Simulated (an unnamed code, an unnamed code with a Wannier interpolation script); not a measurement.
# G0W0 band structure of GaBO3 (R-3c), part 2 of 2

G0W0 gives levels on a mesh alone; what do the bands of GaBO3 (R-3c) look like between the points?

unnamed code; LDA, Wannier functions and G0W0, plane waves, PAW. Known limits of the many-body steps: not at the basis limit; no spin-orbit coupling.

So far. Step 2 (LDA bands): The gap is direct, at Γ. Step 3 (Wannier functions (B:2p Ga:4s Ga:4p O:2p) on 8×8×8): Near the gap the model misses directly solved bands by 0.3 meV r.m.s. and by 2 meV at most in the window tested. This tests the starting bands, not the corrections carried with them.

### 4. G0W0 at every point of the mesh: 4×4×4 mesh, 320 empty bands, screening to 140 eV

G0W0 replaces the xc potential by the self-energy, built once from these orbitals. Only a window of levels is corrected, while the sums run over the empty bands that the input names.

This step: G0W0 on LDA, plane waves, PAW.

The input, input.yaml:

```yaml
crystal:
  lattice:
    - [2.28295, 1.318061797, 4.7254666667]
    - [-2.28295, 1.318061797, 4.7254666667]
    - [0.0, -2.6361235941, 4.7254666667]
  atoms:
    - { symbol: Ga, position: [0.0, 0.0, 0.0] }
    - { symbol: Ga, position: [0.5, 0.5, 0.5] }
    - { symbol: B, position: [0.25, 0.25, 0.25] }
    - { symbol: B, position: [0.75, 0.75, 0.75] }
    - { symbol: O, position: [0.55201, 0.25, 0.94799] }
    - { symbol: O, position: [0.94799, 0.55201, 0.25] }
    - { symbol: O, position: [0.25, 0.94799, 0.55201] }
    - { symbol: O, position: [0.44799, 0.75, 0.05201] }
    - { symbol: O, position: [0.05201, 0.44799, 0.75] }
    - { symbol: O, position: [0.75, 0.05201, 0.44799] }
kpoints:
  mp_grid: { grid: [4, 4, 4] }
hamiltonian:
  xc: lda
scf:
  occupations: { method: fixed }
gw:
  n_empty_bands: 320
  ecut_chi: 140.0
  qp_bands: [v18, c3]
  screening: { model: contour_deformation }
```

Launch:

```sh
dft run input.yaml --threads 4 --pin off --max-ram 18432MiB --backend cpu --events-out ev --progress --plain --runs-dir out
```

Numbers of over 12 decimals in the logs are rounded to 6 here.

Log:

```text
[...]
Crystal: 10 atoms, lattice volume = 85.316 Å³
Basis set: ecut = 420 eV, 1659 PW (Γ)
Bands: 44, of which v1, the nominal top of the filled ones, is band 34 counted from 1 (33 counted from 0)
Symmetry: 12 space group operations
[...]
k-points: 13 of 64
[...]
SCF iter   1: F=—  HF=-11052.323943 eV  |F-HF|=—  |Δ(HF+E_count)|=         —  Δρ=1.81e-2  dr2=2.25e-1  ethr=1.77e-3  ⟨swp⟩=5.0  Hψ=1916  notcnv=0  defer=99
[...]
SCF iter   7: F=-11052.254093 eV  HF=-11052.254093 eV  |F-HF|=1.51e-9  |Δ(HF+E_count)|=   8.58e-8  Δρ=3.64e-6  dr2=8.71e-9  ethr=1.47e-10  ⟨swp⟩=10.5  Hψ=2278  notcnv=0
SCF 1 converged in 7 iterations: F = -11052.254093 eV  dr2 = 8.71e-9
[...]
G₀W₀ screening: q 1/13
[... further progress lines ...]
[...]
SCF converged after 7 iterations
Free energy (F): -11052.254093 eV
[...]
Internal energy: -11052.254093 eV  (E = F + TS)
E sigma→0 (E₀):  -11052.254093 eV
Fermi energy:    7.481562 eV
[...]
--- Band table (eV; the first three rows and the last of 13) ---
  k-point 0: bands = [... 30 lower, 6.7434, 6.7434, 7.4816, 7.4816, 11.7512, 13.6813, 14.6431, 17.3208, ... 6 higher]
  k-point 1: bands = [... 30 lower, 6.3749, 6.9602, 7.0526, 7.3969, 12.7588, 13.9617, 13.9910, 16.6760, ... 6 higher]
  k-point 2: bands = [... 30 lower, 6.5321, 6.5321, 7.3218, 7.3218, 13.3976, 13.3976, 15.1350, 15.1350, ... 6 higher]
  k-point 12: bands = [... 30 lower, 6.9238, 6.9238, 6.9238, 6.9238, 12.6519, 12.6519, 15.4643, 15.4643, ... 6 higher]
--- G₀W₀: contour deformation, 6 samples at zero and on the imaginary axis and 3 off it, 64 q-points, 320 empty bands' worth ---
  eigenvalues of the whole cell's RPA ε∞ on this k-mesh (on a slab, of 1 + 4πα/V) = 3.3819, 3.7883, 3.7883; static W/v taken at q = 0 is 0.272388
  bands read: the sum over 354 bands ends inside a degenerate multiplet in 2 slots, whose members it reads at an even weight; the widest, k=0: bands 354 to 355 (counted from 1) at 1/2 each
    ik  band        ε_KS         Σx   Σc(E_QP)       V_xc       Z   E_QP_lin       E_QP  E_QP is
     0    17     -0.1332   -23.4458     5.2709   -17.1155  0.7345    -1.2259    -1.1927  root
     0    18      0.5413   -25.6601     5.3145   -18.9806  0.7489    -0.8518    -0.8237  root
     0    19      0.5728   -25.4237     5.5783   -18.4213  0.7495    -0.8851    -0.8513  root
     0    20      1.1723   -24.4325     5.2756   -17.9761  0.7338    -0.0161    -0.0085  root
     0    21      1.1723   -24.4325     5.2756   -17.9761  0.7338    -0.0161    -0.0085  root
     0    22      2.7890   -27.7438     5.5284   -20.9117  0.7551     1.4460     1.4852  root
     0    23      2.7890   -27.7438     5.5284   -20.9117  0.7551     1.4460     1.4852  root
     0    24      3.7271   -24.1851     4.9714   -18.0220  0.7554     2.5052     2.5354  root
     0    25      3.9357   -24.0559     4.3428   -18.6700  0.7732     2.8765     2.8926  root
     0    26      5.2376   -25.9966     4.3434   -20.6766  0.7837     4.2512     4.2612  root
     0    27      5.2376   -25.9966     4.3434   -20.6766  0.7837     4.2512     4.2612  root
     0    28      6.1204   -27.0626     4.4662   -21.5845  0.7826     5.0981     5.1086  root
     0    29      6.1204   -27.0626     4.4662   -21.5845  0.7826     5.0981     5.1086  root
     0    30      6.5764   -25.8712     4.7051   -20.1352  0.7767     5.5336     5.5455  root
[...]
12    33      6.9238   -27.1483     4.7358   -21.4213  0.7821     5.9224     5.9325  root
    12    34      6.9238   -27.1483     4.7358   -21.4213  0.7821     5.9224     5.9325  root
    12    35     12.6519    -9.8083    -4.6483   -15.9905  0.8336    14.2018    14.1857  root
    12    36     12.6519    -9.8083    -4.6483   -15.9905  0.8336    14.2018    14.1857  root
    12    37     15.4643   -11.1658    -4.8633   -17.6525  0.8078    17.1135    17.0877  root
```

The job ended after 7.2 min (4 threads of Arm Neoverse V2, shared host; peak memory 0.97 GiB).

This step gave:

```yaml
bands_summed: 354
rpa_eps_infinity_on_this_mesh_eigenvalues: 3.382, 3.788, 3.788
plane_waves_in_the_screening_matrix: 321
q_points_in_the_mesh: 64
g0w0_gap_on_the_mesh: 6.607 eV
k_of_the_valence_top: 0, 0, 0
k_of_the_conduction_bottom: 0, 0, 0
starting_gap_on_the_mesh: 4.270 eV
z_at_the_valence_top: 0.7811
z_at_the_conduction_bottom: 0.8314
least_direct_g0w0_gap_on_the_computed_points: 6.607 eV
```

The gap on the mesh goes from 4.27 eV to 6.61 eV, a correction of +2.34 eV. Between the two edge states, bare exchange in place of the xc potential would open the gap by 11.15 eV, and correlation takes back 8.81 eV.

### 5. Interpolating the corrections

A script adds the corrections, carried to the Wannier functions and back, to the LDA levels, along the path and on a 13×13×13 mesh.

- G0W0 gap over the zone: 6.607 eV
- valence top at: Γ
- conduction bottom at: Γ
- starting gap over the zone: 4.270 eV
- least direct G0W0 gap: 6.607 eV
- G0W0 gap on the mesh: 6.607 eV
- valence width, start: 7.763 eV
- valence width, G0W0: 8.027 eV
- gap by a rigid shift: 6.607 eV

Levels solved directly plus the interpolated quasiparticle correction. Limits: finite bands, cutoff and mesh; no spin-orbit coupling. Quasiparticle bands along the path, in eV, zero at the valence-band top of each set:

| point | band 31 | band 32 | band 33 | band 34 | band 35 | band 36 |
| --- | --- | --- | --- | --- | --- | --- |
| Γ | -0.78 | -0.78 | 0.00 | 0.00 | 6.61 | 8.60 |
| halfway | -0.78 | -0.78 | -0.19 | -0.19 | 6.80 | 9.12 |
| T | -0.61 | -0.61 | -0.61 | -0.61 | 7.65 | 7.65 |
| halfway | -1.02 | -1.02 | -0.63 | -0.63 | 8.35 | 8.35 |
| H2 | -0.69 | -0.69 | -0.31 | -0.31 | 9.11 | 9.11 |
| jump to H0 | -0.69 | -0.69 | -0.31 | -0.31 | 9.11 | 9.11 |
| halfway | -0.85 | -0.85 | -0.16 | -0.16 | 8.74 | 8.74 |
| L | -1.02 | -1.02 | -0.20 | -0.20 | 8.46 | 8.46 |
| halfway | -1.18 | -0.56 | -0.47 | -0.10 | 7.76 | 8.93 |
| Γ | -0.78 | -0.78 | 0.00 | 0.00 | 6.61 | 8.60 |
| halfway | -0.97 | -0.68 | -0.34 | -0.19 | 8.11 | 8.83 |
| S0 | -1.00 | -0.66 | -0.26 | -0.12 | 8.98 | 9.32 |
| jump to S2 | -1.00 | -0.66 | -0.26 | -0.12 | 8.98 | 9.32 |
| halfway | -1.06 | -0.82 | -0.40 | -0.12 | 8.95 | 9.73 |
| F | -1.11 | -0.95 | -0.43 | -0.13 | 8.84 | 9.96 |
| halfway | -1.04 | -0.71 | -0.44 | -0.33 | 7.73 | 9.29 |
| Γ | -0.78 | -0.78 | 0.00 | 0.00 | 6.61 | 8.60 |

The same for LDA:

| point | band 31 | band 32 | band 33 | band 34 | band 35 | band 36 |
| --- | --- | --- | --- | --- | --- | --- |
| Γ | -0.74 | -0.74 | 0.00 | 0.00 | 4.27 | 6.20 |
| T | -0.56 | -0.56 | -0.56 | -0.56 | 5.17 | 5.17 |
| H2 | -0.67 | -0.67 | -0.26 | -0.26 | 6.48 | 6.48 |
| H0 | -0.67 | -0.67 | -0.26 | -0.26 | 6.48 | 6.48 |
| L | -0.95 | -0.95 | -0.16 | -0.16 | 5.92 | 5.92 |
| Γ | -0.74 | -0.74 | 0.00 | 0.00 | 4.27 | 6.20 |
| S0 | -0.94 | -0.64 | -0.23 | -0.08 | 6.36 | 6.64 |
| S2 | -0.94 | -0.64 | -0.23 | -0.08 | 6.36 | 6.64 |
| F | -1.06 | -0.87 | -0.41 | -0.10 | 6.23 | 7.13 |
| Γ | -0.74 | -0.74 | 0.00 | 0.00 | 4.27 | 6.20 |

Corrections by starting level (eV, on the run's own energy scale, so only their differences matter):

| start | correction |
| --- | --- |
| -7.76 | −1.21 |
| -6.94 | −1.36 |
| -6.06 | −1.20 |
| -5.43 | −1.23 |
| -4.98 | −1.21 |
| -4.35 | −1.14 |
| -3.30 | −1.14 |
| -2.57 | −1.07 |
| -2.18 | −1.01 |
| -1.58 | −1.11 |
| -1.17 | −0.98 |
| -0.73 | −1.00 |
| -0.40 | −0.99 |
| 0.00 | −0.94 |
| 5.17 | +1.53 |
| 6.43 | +1.68 |
| 7.98 | +1.62 |

### 6. LDA+SOC bands, for comparison

The many-body steps leave out spin-orbit coupling, so its effect is taken from a two-component run, with twice the bands.

This step: DFT, LDA with spin-orbit coupling, plane waves, PAW.

input.yaml, the sections that differ from step 4:

```yaml
kpoints:
  mp_grid: { grid: [4, 4, 4] }
  band_path:
    path:
      - [[0.0, 0.0, 0.0], [0.5, 0.5, 0.5], [0.78146636, 0.21853364, 0.5]]
      - [[0.5, -0.21853364, 0.21853364], [0.5, 0.0, 0.0], [0.0, 0.0, 0.0], [0.35926682, -0.35926682, 0.0]]
      - [[0.64073318, 0.0, 0.35926682], [0.5, 0.0, 0.5], [0.0, 0.0, 0.0]]
    npoints: 10
scf:
  occupations: { method: fermi_dirac, width: 0.02 }
  n_extra_bands: 14
magnetization:
  noncollinear: true
  spin_orbit: true
output:
  eigenvalues: true
# crystal, hamiltonian: as in step 4
# gw: removed
```

Log:

```text
[...]
non-collinear run that drives no moment, with spin-orbit: no starting moment large enough to seed its density (crystal.atoms[].spin), no starting occupations that ask for one, no magnetisation constraint and no magnetic field, so the semilocal B_xc is pinned to zero
Crystal: 10 atoms, lattice volume = 85.316 Å³
Basis set: ecut = 420 eV, 1659 PW (Γ)
Bands: 82, of which v1, the nominal top of the filled ones, is band 68 counted from 1 (67 counted from 0)
Symmetry: 12 space group operations + 12 with time reversal
[...]
k-points: 13 of 64
Projection manifold: j_resolved (fully-relativistic pseudo-atomic orbitals)
[...]
SCF iter   1: F=—  HF=-11055.549612 eV  |F-HF|=—  |Δ(HF+E_count)|=         —  Δρ=1.27e-1  dr2=7.53e0  dr2_m=0.00e0 (ungated)  ethr=3.10e-3  |M|=0.00e0 ∫|m|=0.00e0 μB  |m|>n=0.0e0 m-floor=0.0e0 τ_xc=0.0e0  β_m=0.30  ⟨swp⟩=6.2  Hψ=2411  notcnv=0  defer=10
[...]
spin=Noncollinear: Resta preconditioning applied to the charge; magnetization (m_x, m_y, m_z) channels mix plain (no charge-response kernel on spin).
SCF iter   2: F=—  HF=-11053.735816 eV  |F-HF|=—  |Δ(HF+E_count)|=    1.81e0  Δρ=8.12e-2  dr2=3.00e0  dr2_m=0.00e0 (ungated)  ethr=3.10e-3  |M|=0.00e0 ∫|m|=0.00e0 μB  |m|>n=0.0e0 m-floor=0.0e0 τ_xc=0.0e0  β_m=0.53  ⟨swp⟩=2.0  Hψ=1032  notcnv=0  defer=94
[...]
SCF iter   9: F=-11052.404772 eV  HF=-11052.404772 eV  |F-HF|=1.66e-10  |Δ(HF+E_count)|=   3.64e-9  Δρ=3.03e-6  dr2=6.17e-9  dr2_m=0.00e0 (ungated)  ethr=1.47e-10  |M|=0.00e0 ∫|m|=0.00e0 μB  |m|>n=0.0e0 m-floor=0.0e0 τ_xc=0.0e0  ⟨swp⟩=10.5  Hψ=1837  notcnv=0
SCF 1 converged in 9 iterations: F = -11052.404772 eV  dr2 = 6.17e-9
[...]
SCF converged after 9 iterations
Magnetization: |M| = 0.0000 μB,  M = (+0.0000, +0.0000, +0.0000) μB
Absolute magnetization: 0.0000 μB (∫|m|)
  site 0: m = (+0.0000, +0.0000, +0.0000) μB, |m| = 0.0000 μB  (R = 0.82 Å)
  site 1: m = (+0.0000, +0.0000, +0.0000) μB, |m| = 0.0000 μB  (R = 0.82 Å)
  site 2: m = (+0.0000, +0.0000, +0.0000) μB, |m| = 0.0000 μB  (R = 0.57 Å)
  site 3: m = (+0.0000, +0.0000, +0.0000) μB, |m| = 0.0000 μB  (R = 0.57 Å)
  site 4: m = (+0.0000, +0.0000, +0.0000) μB, |m| = 0.0000 μB  (R = 0.57 Å)
  site 5: m = (+0.0000, +0.0000, +0.0000) μB, |m| = 0.0000 μB  (R = 0.57 Å)
  site 6: m = (+0.0000, +0.0000, +0.0000) μB, |m| = 0.0000 μB  (R = 0.57 Å)
  site 7: m = (+0.0000, +0.0000, +0.0000) μB, |m| = 0.0000 μB  (R = 0.57 Å)
  site 8: m = (+0.0000, +0.0000, +0.0000) μB, |m| = 0.0000 μB  (R = 0.57 Å)
  site 9: m = (+0.0000, +0.0000, +0.0000) μB, |m| = 0.0000 μB  (R = 0.57 Å)
Free energy (F): -11052.404772 eV
[...]
Internal energy: -11052.404772 eV  (E = F + TS)
E sigma→0 (E₀):  -11052.404772 eV
Fermi energy:    9.627416 eV
[...]
--- Band table (eV; the first three rows and the last of 13) ---
  k-point 0: bands = [... 64 lower, 7.4749, 7.4749, 7.4879, 7.4879, 11.7516, 11.7516, 13.6809, 13.6809, ... 10 higher]
  k-point 1: bands = [... 64 lower, 7.0525, 7.0525, 7.3968, 7.3968, 12.7590, 12.7590, 13.9606, 13.9606, ... 10 higher]
  k-point 2: bands = [... 64 lower, 7.3217, 7.3217, 7.3217, 7.3217, 13.3974, 13.3974, 13.3974, 13.3974, ... 10 higher]
  k-point 12: bands = [... 64 lower, 6.9338, 6.9338, 6.9338, 6.9338, 12.6521, 12.6521, 12.6521, 12.6521, ... 10 higher]
```

Run time: 32 s. Hardware: 4 threads; peak memory 0.89 GiB.

Numbers from this step:

- filled bands: 68
- gap: 4.264 eV
- valence top at: Γ
- conduction bottom at: Γ
- least direct gap: 4.264 eV

The gap stands −0.01 eV against LDA.

### 7. Results

| Property | Result |
| --- | --- |
| LDA gap | 4.27 eV |
| G0W0 gap over the zone | 6.61 eV, direct |
| least direct G0W0 gap, in the model | 6.61 eV |
| with the spin-orbit change | 6.60 eV |
| GW settings | 4×4×4 mesh, 320 empty bands, screening to 140 eV |
| known limits | not at the basis limit; no spin-orbit coupling |

What this shows: The Wannier model follows the LDA bands to under 1 meV r.m.s. near the gap. The G0W0 gap over the zone is 6.61 eV, direct, from Γ to Γ; on the mesh alone it is 6.61 eV, nearly the same. The valence width in the model goes from 7.76 eV to 8.03 eV. LDA+SOC gives a gap of 4.26 eV on the same path, a spin-orbit change of −0.01 eV that would bring the G0W0 gap to 6.60 eV. Bands and cutoff are finite, so the gap is not at the basis limit. The miss can reach some tenths of an eV and take either sign; the mesh is an error of its own. Beside the filled d shell of Ga, one-shot G0W0 from a semilocal start often leaves the gap short. Above the frozen window of the model the interpolated levels need not meet the computed ones, even at points of the mesh.

[Paths, hosts, dates, memory and timing lines, banners, echoed tables and standing remarks are left out of the program output.]

[Logs are printed without paths, hosts, clocks, repeated set-up lines and the standing remarks that a program may print on its own settings, such as how far it seeks lower states.]

[Runs of the session that timed out or met a known fault of the program may be left out.]

[Hosts, paths, dates, database ids (printed as entryN), source tags and the programs' standing remarks are cut or masked in the printed files.]
